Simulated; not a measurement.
## EuNi2As2: parallel and opposed starts

Wanted: the moments of EuNi2As2 and the energy of each order that was tried.

Method: PBEsol with U = 6 eV on Eu f; plane-wave spin-polarised DFT, collinear, default PAW files, self-consistent single point.

**What experiment says.**

“Spiral magnetic ordering of the Eu moments in EuNi2As2” (2018, arxiv:1811.07343) reports for EuNi2As2, tetragonal ThCr2Si2 type, by single-crystal neutron diffraction (Bi-flux-grown single crystal, 2 K): moment (ordered Eu moment, in the ab plane) 6.75 ± 0.06 μB [refined with spiral model; absorption correction was difficult for the irregularly shaped …].

**1. Set-up**

The structure is tetragonal, space group I4/mmm (No. 139). Conventional cell: a = 4.087 Å, b = 4.087 Å, c = 10.127 Å, α = 90.00°, β = 90.00°, γ = 90.00°. Nearest to Eu lie 10 As at 3.20 to 3.69 Å and 8 Ni at 3.25 Å. Nearest to Ni lie 4 As at 2.35 Å and 4 Ni at 2.89 Å and 4 Eu at 3.25 Å. Nearest to As lie 4 Ni at 2.35 Å and 5 As at 2.74 to 3.71 Å and 5 Eu at 3.20 to 3.69 Å. Farther neighbours are not listed.

As a file:

```cif
data_structure
_symmetry_space_group_name_H-M 'I4/mmm'
_symmetry_Int_Tables_number 139
_cell_length_a 4.0874
_cell_length_b 4.0874
_cell_length_c 10.1268
_cell_angle_alpha 90.000
_cell_angle_beta 90.000
_cell_angle_gamma 90.000
_cell_volume 169.19
loop_
_atom_site_label
_atom_site_type_symbol
_atom_site_symmetry_multiplicity
_atom_site_Wyckoff_symbol
_atom_site_fract_x
_atom_site_fract_y
_atom_site_fract_z
_atom_site_occupancy
Eu1 Eu 2 a 0.00000 0.00000 0.00000 1
Ni1 Ni 4 d 0.00000 0.50000 0.25000 1
As1 As 4 e 0.50000 0.50000 0.13540 1
```

**2. Start 1: ferro +++**

A self-consistent run from these starting moments shows which magnetic state they lead to.

All moments start parallel, the simplest order.

File input.yaml:

```yaml
crystal:
  lattice:
    - [-2.0437191904, 2.0437191904, 5.0633895075]
    - [2.0437191904, -2.0437191904, 5.0633895075]
    - [2.0437191904, 2.0437191904, -5.0633895075]
  atoms:
    - { symbol: Eu, position: [0.0, 0.0, 0.0], spin: 7.0 }
    - { symbol: Ni, position: [0.75, 0.25, 0.5], spin: 1.0 }
    - { symbol: Ni, position: [0.25, 0.75, 0.5], spin: 1.0 }
    - { symbol: As, position: [0.63540339, 0.63540339, 0.0] }
    - { symbol: As, position: [0.36459661, 0.36459661, 0.0] }
magnetization:
  spin_polarized: true
kpoints:
  mp_grid: { grid: [16, 16, 16] }
hamiltonian:
  xc: pbesol
  hubbard:
    sites: [{ species: Eu, l: f, u_eff: 6.0 }]
    projectors: ortho-atomic
scf:
  occupations: { method: fermi_dirac, width: 0.05 }
  lower_state_search: "off"
checkpoint:
  write: ground.run
  compress: false
  write_wavefunctions: false
  write_every: 100000
```

Launch:

```console
dft run input.yaml --threads 4 --pin off --max-ram 8192MiB --backend cpu --events-out ev --progress --plain --runs-dir out
```

Numbers of over 12 decimals in the logs are rounded to 6 here.

Output:

```text
basis.fft_grid_basis auto: the FFT boxes are laid along the combinations [[1, 0, 1], [0, 1, 1], [0, 0, 1]] of the cell's own vectors, 4.087, 4.087 and 5.830 Å long. The dense box has 30×30×40 points. Along the cell's own vectors, as sized, it would have 40×40×40, 1.78 times as many. Of the 16 symmetry operations that the crystal satisfies within crystal.symmetry.tolerance (time reversal apart; of a slab, those that k [...]
Engine: dft, aarch64-unknown-linux-gnu
Pseudopotentials: kind: paw
Pseudopotential: Eu, paw, valence charge 17, recommended cutoff 420 eV (normal), Eu.paw
Pseudopotential: Ni, paw, valence charge 18, recommended cutoff 420 eV (normal), Ni.paw
Pseudopotential: As, paw, valence charge 15, recommended cutoff 420 eV (normal), As.paw
Functional definition: PBEsol
  exchange = pbesol_x
  correlation = pbesol_c
Crystal: 5 atoms, lattice volume = 84.595 Å³
Basis set: ecut = 420 eV, 1677 PW (Γ), FFT grids on a1+a3, a2+a3, a3
Bands: 56, of which v1, the nominal top of the filled ones, is band 42 counted from 1 (41 counted from 0)
Symmetry: 16 space group operations
Space group: I4/mmm (ITA 139), of the structure as read, at distance tolerance 4.4e-5 Å
Magnetic group: BNS 139.531 (UNI 1191), of the structure as read, at distance tolerance 4.4e-5 Å
k-points: 349 of 4096
Non-local potential: Eu, projectors of the file, l = 0: 3, l = 1: 2, l = 2: 2, l = 3: 3
Non-local potential: Ni, projectors of the file, l = 0: 3, l = 1: 2, l = 2: 3, l = 3: 1
Non-local potential: As, projectors of the file, l = 0: 2, l = 1: 2, l = 2: 3, l = 3: 1
PAW form: soft (Blöchl's): semilocal exchange-correlation on the pseudo side does not see the compensation charge
PAW frozen core: Eu, regenerated for the run's functional, and the local potential with it (the file was generated under x = pbe(κ = 0.804, μ = 0.219515), c = pbe(β = 0.066725))
PAW frozen core: Ni, regenerated for the run's functional, and the local potential with it (the file was generated under x = pbe(κ = 0.804, μ = 0.219515), c = pbe(β = 0.066725))
PAW frozen core: As, regenerated for the run's functional, and the local potential with it (the file was generated under x = pbe(κ = 0.804, μ = 0.219515), c = pbe(β = 0.066725))
PAW one-centre angular grid: Eu, 590 points (default); XC on 64 Gauss nodes
PAW one-centre angular grid: Ni, 590 points (default); XC on 64 Gauss nodes
PAW one-centre angular grid: As, 590 points (default); XC on 64 Gauss nodes
Initial density: superposition of atomic densities (chi_scale 0.1, normalization cell)
Starting moments: Σ|m| = 9 μB on 3 of 5 sites
Initial wavefunctions: pseudopotential atomic-orbital guess
Functional: x = pbesol(κ = 0.804, μ = 0.123457), c = pbesol(β = 0.046)
SCF iter   1: F=—  HF=-29902.922481 eV  |F-HF|=—  |Δ(HF+E_count)|=         —  Δρ=2.22e-1 (↑2.22e-1 ↓2.01e-1)  dr2=1.28e1  dr2_m=3.16e1  M=7.623 μB ∫|m|=7.725 μB  β_m=0.30  ethr=3.10e-3  ⟨swp⟩=6.2  Hψ=133915  notcnv=0  defer=39
preconditioner: auto → Kerker (q_TF=auto, 2.720 Å⁻¹)  [metal: Δε(μ)=0.003 eV  Ē_g=10.913 eV  σ=0.050 eV  W_gap=0.01  n_scr=32 (ndim 8)  ℏωp=27.1 eV  f_vac=0.000  D(μ)=2.13/eV (n_scr^D=10)]
spin=Collinear: Kerker preconditioning applied to the charge; magnetization (m = ρ↑ − ρ↓) channel mixes plain (no charge-response kernel on spin).
SCF iter   2: F=—  HF=-29903.071907 eV  |F-HF|=—  |Δ(HF+E_count)|=   1.49e-1  Δρ=1.57e-1 (↑1.57e-1 ↓1.21e-1)  dr2=1.53e0  dr2_m=1.48e1  M=7.722 μB ∫|m|=7.849 μB  β_m=0.30  ethr=3.10e-3  ⟨swp⟩=3.1  Hψ=83118  notcnv=0  defer=3982
SCF iter   3: F=—  HF=-29903.475820 eV  |F-HF|=—  |Δ(HF+E_count)|=   4.04e-1  Δρ=1.04e-1 (↑1.04e-1 ↓9.35e-2)  dr2=1.52e0  dr2_m=7.38e0  M=7.491 μB ∫|m|=7.614 μB  β_m=0.30  ethr=1.84e-3  ⟨swp⟩=2.5  Hψ=60664  notcnv=0  defer=3982
SCF iter   4: F=—  HF=-29903.516403 eV  |F-HF|=—  |Δ(HF+E_count)|=   4.06e-2  Δρ=6.64e-2 (↑6.19e-2 ↓6.64e-2)  dr2=1.37e-1  dr2_m=3.16e0  M=7.411 μB ∫|m|=7.534 μB  β_m=0.30  ethr=1.83e-3  ⟨swp⟩=3.4  Hψ=66200  notcnv=0  defer=3972
SCF iter   5: F=—  HF=-29903.802359 eV  |F-HF|=—  |Δ(HF+E_count)|=   2.86e-1  Δρ=6.23e-2 (↑6.23e-2 ↓4.76e-2)  dr2=2.66e-1  dr2_m=2.32e0  M=7.404 μB ∫|m|=7.525 μB  β_m=0.30  ethr=1.65e-4  ⟨swp⟩=3.2  Hψ=88031  notcnv=0  defer=3977
SCF iter   6: F=—  HF=-29903.739014 eV  |F-HF|=—  |Δ(HF+E_count)|=   6.33e-2  Δρ=3.50e-2 (↑3.50e-2 ↓3.39e-2)  dr2=5.83e-2  dr2_m=9.04e-1  M=7.319 μB ∫|m|=7.437 μB  β_m=0.30  ethr=1.65e-4  ⟨swp⟩=3.6  Hψ=75239  notcnv=0  defer=3983
SCF iter   7: F=—  HF=-29903.773480 eV  |F-HF|=—  |Δ(HF+E_count)|=   3.45e-2  Δρ=2.72e-2 (↑2.38e-2 ↓2.72e-2)  dr2=3.02e-2  dr2_m=4.98e-1  M=7.242 μB ∫|m|=7.357 μB  β_m=0.30  ethr=7.03e-5  ⟨swp⟩=2.5  Hψ=67282  notcnv=0  defer=3951
SCF iter   8: F=—  HF=-29903.793918 eV  |F-HF|=—  |Δ(HF+E_count)|=   2.04e-2  Δρ=1.94e-2 (↑1.83e-2 ↓1.94e-2)  dr2=4.09e-3  dr2_m=2.75e-1  M=7.210 μB ∫|m|=7.323 μB  β_m=0.30  ethr=3.64e-5  ⟨swp⟩=2.3  Hψ=51450  notcnv=0  defer=3752
Mixer restart at iter 8: flushing history
spin-set hold released at iteration 8 (site moments contracting): the magnetisation degrees of freedom join the quasi-Newton model from the next iteration; the mixer history was flushed
SCF iter   9: F=—  HF=-29903.807227 eV  |F-HF|=—  |Δ(HF+E_count)|=   1.33e-2  Δρ=1.42e-2 (↑1.40e-2 ↓1.42e-2)  dr2=1.20e-3  dr2_m=1.54e-1  M=7.179 μB ∫|m|=7.289 μB  β_m=0.65  ethr=4.93e-6  ⟨swp⟩=2.0  Hψ=63334  notcnv=0  defer=3751
SCF iter  10: F=—  HF=-29903.829175 eV  |F-HF|=—  |Δ(HF+E_count)|=   2.19e-2  Δρ=5.95e-3 (↑2.00e-3 ↓5.95e-3)  dr2=3.32e-2  dr2_m=5.21e-3  M=7.058 μB ∫|m|=7.157 μB  β_m=0.67  ethr=1.45e-6  ⟨swp⟩=2.5  Hψ=78923  notcnv=0  defer=3748
SCF iter  11: F=—  HF=-29903.826424 eV  |F-HF|=—  |Δ(HF+E_count)|=   2.75e-3  Δρ=3.63e-3 (↑3.63e-3 ↓6.04e-4)  dr2=7.10e-3  dr2_m=2.73e-3  M=7.061 μB ∫|m|=7.160 μB  β_m=0.84  ethr=1.45e-6  ⟨swp⟩=3.0  Hψ=76854  notcnv=0  defer=3745
SCF iter  12: F=—  HF=-29903.826856 eV  |F-HF|=—  |Δ(HF+E_count)|=   4.33e-4  Δρ=1.79e-3 (↑1.79e-3 ↓2.17e-4)  dr2=2.25e-3  dr2_m=6.16e-4  M=7.044 μB ∫|m|=7.143 μB  β_m=0.69  ethr=1.45e-6  ⟨swp⟩=2.1  Hψ=65353  notcnv=0  defer=3745
SCF iter  13: F=—  HF=-29903.826249 eV  |F-HF|=—  |Δ(HF+E_count)|=   6.07e-4  Δρ=6.86e-4 (↑6.86e-4 ↓1.99e-4)  dr2=3.76e-4  dr2_m=7.10e-5  M=7.030 μB ∫|m|=7.137 μB  β_m=0.63  ethr=1.45e-6  ⟨swp⟩=2.1  Hψ=62767  notcnv=0  defer=3745
SCF iter  14: F=—  HF=-29903.826187 eV  |F-HF|=—  |Δ(HF+E_count)|=   6.12e-5  Δρ=7.81e-5 (↑7.81e-5 ↓5.90e-5)  dr2=5.98e-6  dr2_m=2.08e-6  M=7.028 μB ∫|m|=7.140 μB  β_m=0.74  ethr=4.53e-7  ⟨swp⟩=2.0  Hψ=49344  notcnv=0  defer=3746
SCF iter  15: F=—  HF=-29903.826196 eV  |F-HF|=—  |Δ(HF+E_count)|=   8.43e-6  Δρ=8.06e-5 (↑7.18e-5 ↓8.06e-5)  dr2=1.48e-5  dr2_m=1.52e-7  M=7.027 μB ∫|m|=7.140 μB  β_m=0.74  ethr=7.20e-9  ⟨swp⟩=2.1  Hψ=62174  notcnv=0  defer=3746
SCF iter  16: F=—  HF=-29903.826195 eV  |F-HF|=—  |Δ(HF+E_count)|=   1.22e-6  Δρ=2.32e-5 (↑1.79e-5 ↓2.32e-5)  dr2=1.26e-6  dr2_m=7.86e-9  M=7.027 μB ∫|m|=7.140 μB  β_m=0.61  ethr=7.20e-9  ⟨swp⟩=2.4  Hψ=51064  notcnv=0  defer=3746
SCF iter  17: F=-29903.826194 eV  HF=-29903.826194 eV  |F-HF|=1.77e-8  |Δ(HF+E_count)|=   1.30e-7  Δρ=2.35e-6 (↑1.96e-6 ↓2.35e-6)  dr2=3.61e-8  dr2_m=8.52e-10  M=7.027 μB ∫|m|=7.140 μB  ethr=1.20e-10  ⟨swp⟩=10.0  Hψ=175724  notcnv=0
SCF 1 converged in 17 iterations: F = -29903.826194 eV  dr2 = 3.61e-8
  greatest PAW one-centre occupation: 1.001 electrons in one spin orbital (limit 2), on the Ni atom at site 2 (counted from 0), in its partial waves of l = 1
SCF converged after 17 iterations
Magnetization: 7.0275 μB (45.0137 up, 37.9863 down)
Absolute magnetization: 7.1415 μB (∫|ρ↑−ρ↓|, with the PAW one-centre terms)
Spin contamination: 0.0749 ħ² per cell (⟨S²⟩ above its minimum at these occupations)
Per-site moments (μB) at R_I (Å): [(6.886708, 1.319598), (-0.00546198, 0.969466), (-0.00546198, 0.969466), (-0.014423, 0.969466), (-0.014423, 0.969466)]
Free energy (F): -29903.826194 eV
Harris-Foulkes:  -29903.826194 eV  (|F-HF|=1.77e-8)
Internal energy: -29903.804308 eV  (E = F + TS)
E sigma→0 (E₀):  -29903.815251 eV
Entropy (-TS):   -0.021886 eV (-4.377 meV/atom)
Fermi energy:    14.844074 eV
--- Per-component energies (eV) ---
  E_band       = -970.286261
  E_kinetic    = 1132.836345
  E_local      = -13362.497215  (includes V_loc(G=0)·N_el)
  E_nonlocal   = 428.859373
  E_hartree    = 6133.094552
  E_xc         = -504.346820
  E_vxc        = -582.492371  (∫ρ·V_xc dr)
  E_hubbard    = 0.285150  (on-site DFT+U / exact-exchange correction)
  E_vhub       = -20.217517  (the Hubbard potential's part of the band-sum identity)
  E_paw        = -13077.355659  (= ΣΔE_a)
  E_vpaw       = -832.958152  (= ΣTr[D̂ρ^β])
  E_aug_tail   = 0.000915  (compensation charges beyond the density's cutoff)
  E_ewald      = -10657.595215
  E_core_change = 2.914266  (= ΣΔE_core)
  E_smearing   = -0.021886  (= −TS)
  E_closure    = 0.000000  (closes the sum)
  Σ components = -29903.826194   (vs F -29903.826194, Δ=0.00e0)
Occupation matrices written to <dir>
```

Wall time 80 s (4 threads of Arm Neoverse V2, shared host); peak memory 2.5 GiB; 5.1 min of CPU time.

Site moment by atom:

```tsv
atom	site moment (μB)
Eu1	6.89
Ni2	-0.01
Ni3	-0.01
As4	-0.01
As5	-0.01
```

The run ends ferromagnetic, with moments up to 6.89 μB; some typed moments fell under 0.15 μB.

**3. Run 2 (ferri ++−)**

Opposed moments come next; the k mesh has the same density, so that energies compare.

Changes to input.yaml since step 2:

```diff
@@ -8,3 +8,3 @@
     - { symbol: Ni, position: [0.75, 0.25, 0.5], spin: 1.0 }
-    - { symbol: Ni, position: [0.25, 0.75, 0.5], spin: 1.0 }
+    - { symbol: Ni, position: [0.25, 0.75, 0.5], spin: -1.0 }
     - { symbol: As, position: [0.63540339, 0.63540339, 0.0] }
```

Output:

```text
[...]
Crystal: 5 atoms, lattice volume = 84.595 Å³
Basis set: ecut = 420 eV, 1677 PW (Γ), FFT grids on a1+a3, a2+a3, a3
Bands: 56, of which v1, the nominal top of the filled ones, is band 42 counted from 1 (41 counted from 0)
Symmetry: 8 space group operations
[...]
k-points: 349 of 4096 (time reversal used)
[...]
Starting moments: Σ|m| = 9 μB on 3 of 5 sites
[...]
SCF iter   1: F=—  HF=-29902.965148 eV  |F-HF|=—  |Δ(HF+E_count)|=         —  Δρ=2.34e-1 (↑2.34e-1 ↓1.86e-1)  dr2=1.28e1  dr2_m=3.15e1  M=7.259 μB ∫|m|=7.747 μB  β_m=0.30  ethr=3.10e-3  ⟨swp⟩=6.2  Hψ=133537  notcnv=0  defer=80
[...]
SCF iter  19: F=-29903.826194 eV  HF=-29903.826194 eV  |F-HF|=1.02e-8  |Δ(HF+E_count)|=   6.51e-9  Δρ=1.51e-6 (↑1.51e-6 ↓1.38e-6)  dr2=1.55e-8  dr2_m=1.19e-10  M=7.028 μB ∫|m|=7.141 μB  ethr=8.04e-11  ⟨swp⟩=1.4  Hψ=99232  notcnv=0
SCF 1 converged in 19 iterations: F = -29903.826194 eV  dr2 = 1.55e-8
[...]
SCF converged after 19 iterations
an eigenvalue changed by more than its tolerance at an iteration that met the thresholds in force, so the SCF went on 1 time: the last check found none over its tolerance
Magnetization: 7.0275 μB (45.0138 up, 37.9862 down)
Absolute magnetization: 7.1415 μB (∫|ρ↑−ρ↓|, with the PAW one-centre terms)
[...]
Per-site moments (μB) at R_I (Å): [(6.886718, 1.319598), (-0.0054672, 0.969466), (-0.00546391, 0.969466), (-0.014426, 0.969466), (-0.014426, 0.969466)]
Free energy (F): -29903.826194 eV
[...]
Internal energy: -29903.804308 eV  (E = F + TS)
E sigma→0 (E₀):  -29903.815251 eV
Entropy (-TS):   -0.021886 eV (-4.377 meV/atom)
Fermi energy:    14.844075 eV
[...]
Occupation matrices written to <dir>
```

Elapsed: 2.9 min, on 4 threads; peak memory 2.6 GiB.

Site moment by atom:

```tsv
atom	site moment (μB)
Eu1	6.89
Ni2	-0.01
Ni3	-0.01
As4	-0.01
As5	-0.01
```

The run ends ferromagnetic, with moments up to 6.89 μB; some typed moments fell under 0.15 μB.

**4. Start 3: antiferro q=(1/2,1/2,1/2) +−+−−+**

Wavevectors q are in fractions of the reciprocal vectors of the first cell as typed.

This order needs a doubled cell of 10 atoms.

input.yaml, the sections that differ from step 3:

```yaml
crystal:
  lattice:
    - [-4.0874383808, 4.0874383808, 10.126779015]
    - [0.0, 0.0, 10.126779015]
    - [0.0, 4.0874383808, 0.0]
  atoms:
    - { symbol: Eu, position: [0.0, 0.0, 0.0], spin: 7.0 }
    - { symbol: Eu, position: [0.5, 0.0, 0.0], spin: -7.0 }
    - { symbol: Ni, position: [0.0, 0.25, 0.5], spin: 1.0 }
    - { symbol: Ni, position: [0.5, 0.25, 0.5], spin: -1.0 }
    - { symbol: Ni, position: [0.5, 0.75, 0.5], spin: -1.0 }
    - { symbol: Ni, position: [0.0, 0.75, 0.5], spin: 1.0 }
    - { symbol: As, position: [0.0, 0.63540339, 0.0] }
    - { symbol: As, position: [0.5, 0.63540339, 0.0] }
    - { symbol: As, position: [0.0, 0.36459661, 0.0] }
    - { symbol: As, position: [0.5, 0.36459661, 0.0] }
kpoints:
  mp_grid: { grid: [8, 16, 16] }
# magnetization, hamiltonian, scf, checkpoint: as in step 3
```

Output:

```text
[...]
Crystal: 10 atoms, lattice volume = 169.190 Å³
Basis set: ecut = 420 eV, 3297 PW (Γ), FFT grids on a1−a2−a3, a2, a3
Bands: 111, of which v1, the nominal top of the filled ones, is band 83 counted from 1 (82 counted from 0)
Symmetry: 8 space group operations
[...]
k-points: 365 of 2048
[...]
Starting moments: Σ|m| = 18 μB on 6 of 10 sites
[...]
Free energy (F): -59807.657629 eV
[...]
Internal energy: -59807.613374 eV  (E = F + TS)
E sigma→0 (E₀):  -59807.635501 eV
Entropy (-TS):   -0.044255 eV (-4.426 meV/atom)
Fermi energy:    14.842930 eV
[...]
Occupation matrices written to <dir>
[key lines of the parts left out:]
SCF converged after 18 iterations
Magnetization: 0.0000 μB (83.0000 up, 83.0000 down)
```

Wall time 3.7 min (4 threads); peak memory 7.3 GiB.

Site moment by atom:

```tsv
atom	site moment (μB)
Eu1	6.89
Eu2	-6.89
Ni3	0.00
Ni4	0.00
Ni5	0.00
Ni6	0.00
As7	0.01
As8	-0.01
As9	0.01
As10	-0.01
```

The run ends antiferromagnetic, with moments up to 6.89 μB; some typed moments fell under 0.15 μB, 0.524 meV an atom below the first run in free energy.

[end of part 1 of 2]

[Logs and program files are shortened in this print: banners, set-up blocks, solver, clock and traceback lines can be left out without a mark of their own.]

[Logs are printed without paths, hosts, clocks, repeated set-up lines and the standing remarks that a program may print on its own settings, such as how far it seeks lower states.]

[Hosts, paths, dates, database ids (printed as entryN), source tags and the programs' standing remarks are cut or masked in the printed files.]

[Where a cell is said to come from a database of computed structures, the database is the Materials Project.]
